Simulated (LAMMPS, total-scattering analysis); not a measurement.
**Total scattering from 76TiO2-20Nd2O3-4Gd2O3 (mol %) at 300 K**

The model: classical molecular dynamics (LAMMPS) with the Morse and Coulomb pair potential with partial charges (Pedone, Malavasi, Menziani, Cormack and Segre, J. Phys. Chem. B 110, 11780 (2006)); 497 atoms; 497 atoms placed at random at 5.18 g/cm^3, melted at 3500 K for 8 ps, cooled at 100 K/ps. Composition: Ti 21.9, Nd 11.3, Gd 2.4, O 64.4 atom %. Production: 20 frames 0.4 ps apart at 300 K, zero pressure.

The totals are in Faber–Ziman form. Below 4 Å⁻¹ the partials are summed on the cell's own reciprocal vectors (from 0.31 Å⁻¹) and folded with a Gaussian of σ = 0.07 Å⁻¹; above it they are transforms of g(r) out to 10.0 Å, tapered over the last 40 %. X-rays take neutral-atom form factors; neutrons are left out, since Gd absorb resonantly. G(r) = 4πrρ₀[g(r) − 1] carries the resolution of a Lorch-windowed transform up to 18 Å⁻¹. The patterns are simulated, not measured. The potential has fixed partial charges and no three-body term, so angles and changes of cation coordination with composition are its weak points, and some glasses come out too dense.

Q: What density, peaks of S(Q) and neighbour shells come out?

Density 4.187 g/cm³, ρ₀ = 0.0617 Å⁻³. Mean square displacements over the run: Ti 0.11, Nd 0.13, Gd 0.11, O 0.18 Å²; the sample is rigid on the time of the run.

Maxima of S(Q), Q in Å⁻¹ (height): X-ray: 1.92 (2.07), 2.10 (2.02), 3.75 (1.69), 5.45 (1.13), 8.31 (1.05), 11.35 (1.04).

```
Q (Å⁻¹)  X-ray
   0.60  -0.50
   0.85  -0.41
   1.10  -0.41
   1.35  -0.35
   1.60   0.36
   1.85   1.76
   2.10   2.02
   2.35   0.77
   2.60   0.22
   2.85   0.48
   3.10   0.81
   3.35   1.31
   3.60   1.48
   3.85   1.57
   4.10   1.17
   4.35   0.82
   4.60   0.67
   4.85   0.82
   5.10   1.03
   5.35   1.12
   5.60   1.12
   5.85   1.08
   6.10   1.00
   6.35   0.91
   6.60   0.90
   6.85   0.96
   7.10   1.01
   7.35   1.03
   7.60   1.01
   7.85   1.00
   8.10   1.03
   8.35   1.05
   8.60   1.03
   8.85   1.01
   9.10   1.00
   9.35   0.98
   9.60   0.97
   9.85   0.95
  10.10   0.96
  10.35   0.98
  10.60   1.00
  10.85   1.02
  11.10   1.04
  11.35   1.04
  11.60   1.04
  11.85   1.02
  12.10   1.00
  12.35   0.98
  12.60   0.97
  12.85   0.96
  13.10   0.97
  13.35   0.99
  13.60   1.00
  13.85   1.01
```

Maxima of G(r), r in Å (Å⁻²): X-ray: 1.80 (-0.16), 2.36 (0.17), 3.77 (2.25), 6.76 (0.52).

```
 pair  first peak (Å)  g there  first minimum (Å)  g there                    neighbours  X-ray weight (f = Z)
 Ti–O            1.79     16.8               2.28     0.13    4.3 O per Ti, 1.5 Ti per O                  0.15
 Gd–O            2.30      6.3               2.98     0.23    5.4 O per Gd, 0.2 Gd per O                  0.05
 Nd–O            2.35      6.0               3.10     0.39    6.0 O per Nd, 1.0 Nd per O                  0.21
  O–O            2.81      2.8               4.26     0.60                          12.0                  0.08
Ti–Ti            3.51      4.0               3.86     0.53                           3.1                  0.07
Nd–Gd            3.53      3.1               5.02     0.33  0.8 Gd per Nd, 3.8 Nd per Gd                  0.06
Ti–Gd            3.68      3.1               4.38     0.54  0.6 Gd per Ti, 5.0 Ti per Gd                  0.04
Ti–Nd            3.69      3.6               4.42     0.55  3.0 Nd per Ti, 5.9 Ti per Nd                  0.20
Nd–Nd            3.97      2.7               5.02     0.29                           3.4                  0.14
```

Bonded neighbours (only these pairs count: cutoffs Ti–O 2.28 Å, Nd–O 3.1 Å, Gd–O 2.98 Å): Ti: 4 74 %, 5 23 %, 6 3.4 %; Nd: 4 3.1 %, 5 18 %, 6 57 %, 7 20 %, 8 1.8 %; Gd: 4 8.3 %, 5 40 %, 6 52 %; O: 2 38 %, 3 53 %, 4 9.3 %. For Nd–O g doesn't fall to zero at the cutoff, so those shares hang on where it is put. O–Ti–O peak at 106°, O–Nd–O peak at 80° and O–Gd–O peak at 86°. These counts come from 4 frames.

Anions around each cation, with the position of the first peak: Nd 6.0 (Nd–O 2.35 Å, to 3.10 Å), Gd 5.4 (Gd–O 2.30 Å, to 2.98 Å) and Ti 4.3 (Ti–O 1.79 Å, to 2.28 Å).

Cost of the run (LAMMPS, dynamics of 27615 steps in all, Nd56Gd12Ti109O320, 497 atoms): 58 s of wall time on 1 thread of Arm Neoverse V2, shared host.

[Logs are printed without paths, hosts, clocks, repeated set-up lines and the standing remarks that a program may print on its own settings, such as how far it seeks lower states.]
